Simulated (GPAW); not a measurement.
## SrGaSiH (P3m1): G0W0 on several meshes in GPAW

Aim: the GW shift of SrGaSiH (P3m1) against the k mesh.

Program: GPAW 26.7.0. Level of theory: LDA and many-body steps on it, plane waves. Results are calculated unless marked as measured.

## 1. Starting point

Symmetry: P3m1, No. 156, trigonal system. The conventional cell has a = 4.188 Å, b = 4.188 Å, c = 5.003 Å, α = 90.00°, β = 90.00°, γ = 120.00°. Nearest to Sr lie 3 H at 2.47 Å and 3 Si at 3.28 Å and 3 Ga at 3.31 Å. Nearest to Ga lie 1 H at 1.77 Å and 3 Si at 2.47 Å. Nearest to Si lie 3 Ga at 2.47 Å and 3 Sr at 3.28 Å and 3 H at 3.33 Å. Nearest to H lie 1 Ga at 1.77 Å and 3 Sr at 2.47 Å. Farther neighbours are not listed.

Coordinates:

```cif
data_structure
_symmetry_space_group_name_H-M 'P3m1'
_symmetry_Int_Tables_number 156
_cell_length_a 4.1881
_cell_length_b 4.1881
_cell_length_c 5.0025
_cell_angle_alpha 90.000
_cell_angle_beta 90.000
_cell_angle_gamma 120.000
_cell_volume 75.99
loop_
_atom_site_label
_atom_site_type_symbol
_atom_site_symmetry_multiplicity
_atom_site_Wyckoff_symbol
_atom_site_fract_x
_atom_site_fract_y
_atom_site_fract_z
_atom_site_occupancy
Sr1 Sr 1 a 0.00000 0.00000 0.00000 1
Ga1 Ga 1 c 0.66667 0.33333 0.54940 1
Si1 Si 1 b 0.33333 0.66667 0.44440 1
H1 H 1 c 0.66667 0.33333 0.90310 1
```

The cell and positions come from the Crystallography Open Database and are kept as given unless a step says otherwise.

## 2. Empty states on the mesh, 3×3×2 mesh, 265 bands

This step: GPAW 26.7.0; DFT, LDA, plane waves, PAW.

The sums over transitions need many empty states on a uniform mesh; this step solves for them.

run.py reads:

```python
import json
import numpy as np
from gpaw.mpi import world
from gpaw import GPAW

calc = GPAW('gs.gpw').fixed_density(kpts={'size': (3, 3, 2), 'gamma': True},
    parallel={'domain': 1, 'band': 1},
    txt='nscf.txt')
calc.diagonalize_full_hamiltonian(nbands=265)
calc.write('full.gpw', mode='all')
res = {}
kpts = calc.get_ibz_k_points()
res['kpts'] = kpts
res['eigenvalues'] = [calc.get_eigenvalues(kpt=k) for k in range(len(kpts))]
res['n_electrons'] = calc.get_number_of_electrons()

if world.rank == 0:
    with open('result.json', 'w') as f:
        json.dump(res, f, default=lambda x: x.tolist())
```

Launch:

```
> mpirun -n 4 gpaw python run.py
```

Numbers of over 12 decimals in the logs are rounded to 6 here.

What it wrote:

```text
Diagonalizing LCAO Hamiltonian
Converting LCAO to pw mode
convergence criteria:
- Maximum integral of absolute [eigenst]ate change: 4e-08 eV^2 / valence electron
maximum number of iterations: 100

SCF iterations
|iter     |     time |      energy | eigst |  dens |
|iter:   1|  |             | +1.09 |       |
|iter:   2|  |             | +0.13 |       |
|iter:   3|  |             | -0.05 |       |
[...]
|iter:  11|  |             | -6.26 |       |
|iter:  12|  |             | -7.01 |       |
|iter:  13|  |             | -7.61c|       |
SCF steps: 13
  __  _  _
 | _ |_)|_||  |
 |__||  | ||/\| - 26.7.0

Input parameters:
  mode=PW(ecut=600.0),
  convergence={'density': 1e-06, 'bands': -3},
  gpts=array([24, 24, 30]),
  kpts=MonkhorstPack(size=(3, 3, 2), gamma=True),
  maxiter=100,
  nbands=17,
  occupations=Occupations(name='fermi-dirac', width=0.001, fixmagmom=False),
  parallel={'domain': 1, 'band': 1},
  xc=XC(name='LDA')
Matrix size: 2521x2521
# Writing to full.gpw (mode='all')
  [... matrices ...]

timing:  # [seconds]
  Total: 24.587  # ━━━━━━━━━━━━━━━━━━━━━━━━━━━━━━━━━━━━━━━━━━━━━━━━━━━━━━━━━━
```

Run time: 31 s. Hardware: 4 MPI ranks of AMD EPYC 7R43, shared host; peak memory 2.3 GiB.

This step gave:

```yaml
gap: 0.6911 eV
k_of_the_valence_top: 0, 0, 0.5
k_of_the_conduction_bottom: 0.3333, 0.3333, 0
least_direct_gap: 0.9562 eV
k_points_computed: 6
lowest_point_of_the_top_converged_band_above_the_valence_top: 117.8621 eV
```

On this mesh the gap is 0.691 eV.

## 3. 3×3×2

Now the one-shot GW correction: screening in the RPA, then the self-energy of the levels asked for.

This step: G0W0 on LDA, plane waves, PAW.

run.py reads:

```python
import json
import numpy as np
from gpaw.mpi import world
from gpaw.response.g0w0 import G0W0

gw = G0W0('full.gpw',
    filename='gw',
    kpts=[0, 1, 4],
    bands=(7, 11),
    ecut=39,
    nbands=42,
    integrate_gamma='WS',
    ppa=True)
gw.calculate()
res = {mode: {k: v for k, v in r.items() if k != 'sigma_eskwn'}
       for mode, r in gw.all_results.items()}

if world.rank == 0:
    with open('result.json', 'w') as f:
        json.dump(res, f, default=lambda x: x.tolist())
```

Launch:

```
> mpirun -n 4 gpaw python run.py
```

What it wrote:

```text
Using integrator: PointIntegrator
FrequencyGridDescriptor(from 0.000+0.000j to 0.000+27.211j eV, 2 points)
Nonperiodic BCs:  [False False False]
Using integrator: PointIntegrator
FrequencyGridDescriptor(from 0.000+0.000j to 0.000+27.211j eV, 2 points)
Nonperiodic BCs:  [False False False]
  ___  _ _ _
 |   || | | |
 | | || | | |
 |__ ||_____|
 |___|

BZ k-points: Symmetries present (total): 6

  [... matrices ...]
18 k-points: 3 x 3 x 2 Monkhorst-Pack grid + [0.000000,0.000000,1/4]
6 k-points in the irreducible part of the Brillouin zone
       k-points in crystal coordinates                weights
   0:     0.00000000    0.00000000    0.00000000          1/18
   1:     0.00000000    0.00000000    0.50000000          1/18
   2:     0.33333333    0.00000000    0.00000000          6/18
   3:     0.33333333    0.00000000    0.50000000          6/18
   4:     0.33333333    0.33333333    0.00000000          2/18
   5:     0.33333333    0.33333333    0.50000000          2/18

Distributing spins, k-points and bands (1 x 3 x 4) over 4 processes
Number of blocks: 1

Quasi particle states:
k-points (IBZ indices): [0, 1, 4]
Band range: (7, 11)
  [... matrices ...]
Computational parameters:
Plane wave cut-off: 39 eV
Number of bands: 42
Coulomb cutoff: None
Broadening: 0.1 eV

fxc modes: GW
Kernel: RPA
Using Godby-Needs plasmon-pole approximation:
  Fitting energy: i*E0, E0 = 1.000 Hartree
Summing all q:

Calculating screened Coulomb potential
No Coulomb truncation
FrequencyGridDescriptor(from 0.000+0.000j to 0.000+27.211j eV, 2 points)
Removing empty qpoint cache files...

Calculating chi0 body with:
    Ground state adapter containing:
    Number of spins: 1
    Number of kpoints: 18
    Number of irreducible kpoints: 6
    Number of completely occupied states: 9
    Number of partially occupied states: 9
    Occupied states memory: 2.373046875 M / cpu

    Linear response parametrization:
    q_c: [0.0, 0.0, 0.0]
    Number of frequency points: 2
    Planewave cutoff: 39.0
    Number of bands: 42
    Number of planewaves: 41
    Broadening (eta): 1e-06
    comm.size: 4
    kncomm.size: 4
    blockcomm.size: 1

    Memory estimate of potentially large arrays:
        chi0_wGG: 0.051300 M / cpu
Integrating chi0 body.

Symmetries of q_c:
    Direct symmetries (Uq -> q): 6
    Indirect symmetries (TUq -> q): 6
In total 12 allowed symmetries.

  [... matrices ...]
6 groups of equivalent kpoints. 66.666667% reduction.

Integral kind: response function
Integrating chi0 head and wings.

Symmetries of q_c:
    Direct symmetries (Uq -> q): 6
    Indirect symmetries (TUq -> q): 6
In total 12 allowed symmetries.

  [... matrices ...]
6 groups of equivalent kpoints. 66.666667% reduction.

Integral kind: response function wings

Calculating chi0 body with:
    Ground state adapter containing:
    Number of spins: 1
    Number of kpoints: 18
    Number of irreducible kpoints: 6
    Number of completely occupied states: 9
    Number of partially occupied states: 9
    Occupied states memory: 2.373046875 M / cpu

[... the further q-points ...]

Results:
f:      Occupation numbers
eps:     KS-eigenvalues [eV]
vxc:     KS vxc [eV]
exx:     Exact exchange [eV]
sigma:   Self-energies [eV]
dsigma:  Self-energy derivatives
Z:       Renormalization factors
qp:      QP-energies [eV]

k-point 0 (0): (0.000, 0.000, 0.000)                GW
band       f     eps     vxc     exx   sigma  dsigma       Z      qp
                                                                   GW
   7   1.000   4.769 -12.538 -13.732   1.641  -0.277   0.783   5.119
   8   1.000   4.769 -12.538 -13.732   1.642  -0.277   0.783   5.120
   9   0.000   6.269 -12.735  -8.346  -3.187  -0.275   0.784   7.212
  10   0.000   8.571 -11.745  -7.003  -3.701  -0.279   0.782   9.384

k-point 1 (1): (0.000, 0.000, 0.500)                GW
band       f     eps     vxc     exx   sigma  dsigma       Z      qp
                                                                   GW
   7   1.000   5.212 -13.005 -14.238   1.681  -0.276   0.783   5.563
   8   1.000   5.463 -11.711 -12.728   1.350  -0.279   0.782   5.723
[...]
k-point 2 (4): (0.333, 0.333, 0.000)                GW
band       f     eps     vxc     exx   sigma  dsigma       Z      qp
                                                                   GW
[...]
8   1.000   4.579 -11.366 -12.358   1.374  -0.290   0.775   4.875
   9   0.000   6.154 -11.035  -7.156  -2.995  -0.256   0.796   6.857
  10   0.000   7.926 -10.500  -5.759  -3.810  -0.261   0.793   8.664
```

Run time: 13 s. Hardware: 4 MPI ranks; peak memory 1.3 GiB.

This step gave:

```yaml
g0w0_gap_on_the_points_computed: 1.135 eV
least_direct_g0w0_gap_on_the_computed_points: 1.868 eV
z_at_the_valence_top: 0.7816
z_at_the_conduction_bottom: 0.7960
starting_gap_on_the_mesh: 0.6911 eV
k_of_the_valence_top: 0, 0, 0.5
k_of_the_conduction_bottom: 0.3333, 0.3333, 0
```

The gap on the mesh goes from 0.69 eV to 1.13 eV, a correction of +0.44 eV.

## 4. Empty states on the mesh, 3×3×4 mesh, 52 bands

This step: DFT, LDA, plane waves, PAW.

run.py reads:

```python
import json
import numpy as np
from gpaw.mpi import world
from gpaw import GPAW

calc = GPAW('gs.gpw').fixed_density(kpts={'size': (3, 3, 4), 'gamma': True},
    nbands=60,
    convergence={'bands': 52},
    txt='nscf.txt')
calc.write('full.gpw', mode='all')
res = {}
kpts = calc.get_ibz_k_points()
res['kpts'] = kpts
res['eigenvalues'] = [calc.get_eigenvalues(kpt=k) for k in range(len(kpts))]
res['n_electrons'] = calc.get_number_of_electrons()

if world.rank == 0:
    with open('result.json', 'w') as f:
        json.dump(res, f, default=lambda x: x.tolist())
```

Launch:

```
> mpirun -n 4 gpaw python run.py
```

What it wrote:

```text
Diagonalizing LCAO Hamiltonian
Converting LCAO to pw mode
convergence criteria:
- Maximum integral of absolute [eigenst]ate change: 4e-08 eV^2 / valence electron
maximum number of iterations: 100

SCF iterations
|iter     |     time |      energy | eigst |  dens |
|iter:   1|  |             | +3.95 |       |
|iter:   2|  |             | +2.52 |       |
|iter:   3|  |             | +1.31 |       |
[...]
|iter:  10|  |             | -6.20 |       |
|iter:  11|  |             | -7.00 |       |
|iter:  12|  |             | -7.54c|       |
SCF steps: 12
  __  _  _
 | _ |_)|_||  |
 |__||  | ||/\| - 26.7.0

Input parameters:
  mode=PW(ecut=600.0),
  convergence={'bands': 52},
  gpts=array([24, 24, 30]),
  kpts=MonkhorstPack(size=(3, 3, 4), gamma=True),
  maxiter=100,
  nbands=60,
  occupations=Occupations(name='fermi-dirac', width=0.001, fixmagmom=False),
  parallel={},
  xc=XC(name='LDA')
# Writing to full.gpw (mode='all')
  [... matrices ...]

timing:  # [seconds]
  Total: 0.124  # ━━━━━━━━━━━━━━━━━━━━━━━━━━━━━━━━━━━━━━━━━━━━━━━━━━━━━━━━━━━
```

Run time: 15 s. Hardware: 4 MPI ranks; peak memory 0.74 GiB; 48 s of CPU time.

Numbers from this step:

* gap: 0.6911 eV
* k of the valence top: 0, 0, 0.5
* k of the conduction bottom: 0.3333, 0.3333, 0
* least direct gap: 0.9562 eV
* k points computed: 10
* lowest point of the top converged band, above the valence top: 30.54 eV

On this mesh the gap is 0.691 eV.

## 5. 3×3×4

This step: G0W0 on LDA, plane waves, PAW.

run.py reads:

```python
import json
import numpy as np
from gpaw.mpi import world
from gpaw.response.g0w0 import G0W0

gw = G0W0('full.gpw',
    filename='gw',
    kpts=[0, 2, 7],
    bands=(7, 11),
    ecut=39,
    nbands=42,
    integrate_gamma='WS',
    ppa=True)
gw.calculate()
res = {mode: {k: v for k, v in r.items() if k != 'sigma_eskwn'}
       for mode, r in gw.all_results.items()}

if world.rank == 0:
    with open('result.json', 'w') as f:
        json.dump(res, f, default=lambda x: x.tolist())
```

Launch:

```
> mpirun -n 4 gpaw python run.py
```

What it wrote:

```text
Using integrator: PointIntegrator
FrequencyGridDescriptor(from 0.000+0.000j to 0.000+27.211j eV, 2 points)
Nonperiodic BCs:  [False False False]
Using integrator: PointIntegrator
FrequencyGridDescriptor(from 0.000+0.000j to 0.000+27.211j eV, 2 points)
Nonperiodic BCs:  [False False False]
  ___  _ _ _
 |   || | | |
 | | || | | |
 |__ ||_____|
 |___|

BZ k-points: Symmetries present (total): 6

  [... matrices ...]
36 k-points: 3 x 3 x 4 Monkhorst-Pack grid + [0.000000,0.000000,1/8]
10 k-points in the irreducible part of the Brillouin zone
       k-points in crystal coordinates                weights
   0:     0.00000000    0.00000000    0.00000000          1/36
   1:     0.00000000    0.00000000    0.25000000          2/36
   2:     0.00000000    0.00000000    0.50000000          1/36
[...]
8:     0.33333333    0.33333333    0.25000000          4/36
   9:     0.33333333    0.33333333    0.50000000          2/36

Distributing spins, k-points and bands (1 x 3 x 4) over 4 processes
Number of blocks: 1

Quasi particle states:
k-points (IBZ indices): [0, 2, 7]
Band range: (7, 11)
  [... matrices ...]
Computational parameters:
Plane wave cut-off: 39 eV
Number of bands: 42
Coulomb cutoff: None
Broadening: 0.1 eV

fxc modes: GW
Kernel: RPA
Using Godby-Needs plasmon-pole approximation:
  Fitting energy: i*E0, E0 = 1.000 Hartree
Summing all q:

Calculating screened Coulomb potential
No Coulomb truncation
FrequencyGridDescriptor(from 0.000+0.000j to 0.000+27.211j eV, 2 points)
Removing empty qpoint cache files...

Calculating chi0 body with:
    Ground state adapter containing:
    Number of spins: 1
    Number of kpoints: 36
    Number of irreducible kpoints: 10
    Number of completely occupied states: 9
    Number of partially occupied states: 9
[...]
Memory estimate of potentially large arrays:
        chi0_wGG: 0.051300 M / cpu
Integrating chi0 body.

Symmetries of q_c:
    Direct symmetries (Uq -> q): 6
    Indirect symmetries (TUq -> q): 6
In total 12 allowed symmetries.

  [... matrices ...]
10 groups of equivalent kpoints. 72.222222% reduction.

Integral kind: response function
Integrating chi0 head and wings.

Symmetries of q_c:
    Direct symmetries (Uq -> q): 6
    Indirect symmetries (TUq -> q): 6
In total 12 allowed symmetries.

  [... matrices ...]
10 groups of equivalent kpoints. 72.222222% reduction.

Integral kind: response function wings

Calculating chi0 body with:
    Ground state adapter containing:
    Number of spins: 1
    Number of kpoints: 36
    Number of irreducible kpoints: 10
    Number of completely occupied states: 9
    Number of partially occupied states: 9
    Occupied states memory: 2.373046875 M / cpu

[... the further q-points ...]

Results:
f:      Occupation numbers
eps:     KS-eigenvalues [eV]
vxc:     KS vxc [eV]
exx:     Exact exchange [eV]
sigma:   Self-energies [eV]
dsigma:  Self-energy derivatives
Z:       Renormalization factors
qp:      QP-energies [eV]

k-point 0 (0): (0.000, 0.000, 0.000)                GW
band       f     eps     vxc     exx   sigma  dsigma       Z      qp
                                                                   GW
   7   1.000   4.769 -12.538 -13.744   1.652  -0.278   0.783   5.118
   8   1.000   4.769 -12.538 -13.744   1.652  -0.278   0.783   5.119
   9   0.000   6.269 -12.735  -8.414  -3.107  -0.274   0.785   7.222
[...]
k-point 1 (2): (0.000, 0.000, 0.500)                GW
band       f     eps     vxc     exx   sigma  dsigma       Z      qp
                                                                   GW
[...]
k-point 2 (7): (0.333, 0.333, 0.000)                GW
band       f     eps     vxc     exx   sigma  dsigma       Z      qp
                                                                   GW
[...]
9   0.000   6.154 -11.035  -7.118  -2.982  -0.253   0.798   6.900
  10   0.000   7.926 -10.500  -5.872  -3.685  -0.258   0.795   8.676
```

It took 18 s on 4 MPI ranks; peak memory 1.2 GiB; 65 s of CPU time.

Numbers from this step:

```
G0W0 gap on the points computed              : 1.200 eV
least direct G0W0 gap on the computed points : 1.889 eV
Z at the valence top                         : 0.7827
Z at the conduction bottom                   : 0.7982
starting gap on the mesh                     : 0.6911 eV
k of the valence top                         : 0, 0, 0.5
k of the conduction bottom                   : 0.3333, 0.3333, 0
```

Against G0W0 in GPAW (3×3×2 mesh, 42 bands, screening to 39 eV, Godby-Needs plasmon pole), the gap moves by +0.065 eV.

## 6. The runs together

Times are wall times on 4 MPI ranks of AMD EPYC 7R43, shared host, good to a factor of about two.

| run | mesh | bands | screening cutoff (eV) | DFT gap (eV) | gap on the mesh (eV) | direct (eV) | time |
| --- | --- | --- | --- | --- | --- | --- | --- |
| 3×3×2 | 3×3×2 | 42 | 39 | 0.691 | 1.135 | 1.868 | 13 s |
| 3×3×4 | 3×3×4 | 42 | 39 | 0.691 | 1.200 | 1.889 | 18 s |

## 7. Outcome

```json
{
  "3×3×2": "1.135 eV",
  "3×3×4": "1.200 eV",
  "known limits": "not at the basis limit; no spin-orbit coupling; coarse k mesh"
}
```

**Reading.** 3×3×4: +0.065 eV against 3×3×2. Bands and cutoff are finite, so the gap is not at the basis limit. The miss can reach some tenths of an eV and take either sign; the mesh is an error of its own. These stock PAW sets were not made for GW; the filled d or f shell of Ga lies in the frozen core, which bears on start and correction. In the G0W0 runs levels were corrected at 3 k points alone, so a gap called «on the mesh» is the least over those, and an edge elsewhere would be missed. A denser mesh or path gives a starting gap of 0.35 eV: the GW mesh misses a band edge, so its gaps are not the fundamental one. The 3×3×2 mesh is coarse for this cell, which bears on the long-range parts of exchange and screening. Mesh or cutoff lie under what a gap needs, so these runs test behaviour and cost; their gaps are not to be quoted. The many-body steps are scalar-relativistic: spin-orbit coupling is not in them.

[Paths, hosts, dates, memory and timing lines, banners, echoed tables and standing remarks are left out of the program output.]

[Logs are printed without paths, hosts, clocks, repeated set-up lines and the standing remarks that a program may print on its own settings, such as how far it seeks lower states.]

[Runs of the session that timed out or met a known fault of the program may be left out.]

[Hosts, paths, dates, database ids (printed as entryN), source tags and the programs' standing remarks are cut or masked in the printed files.]
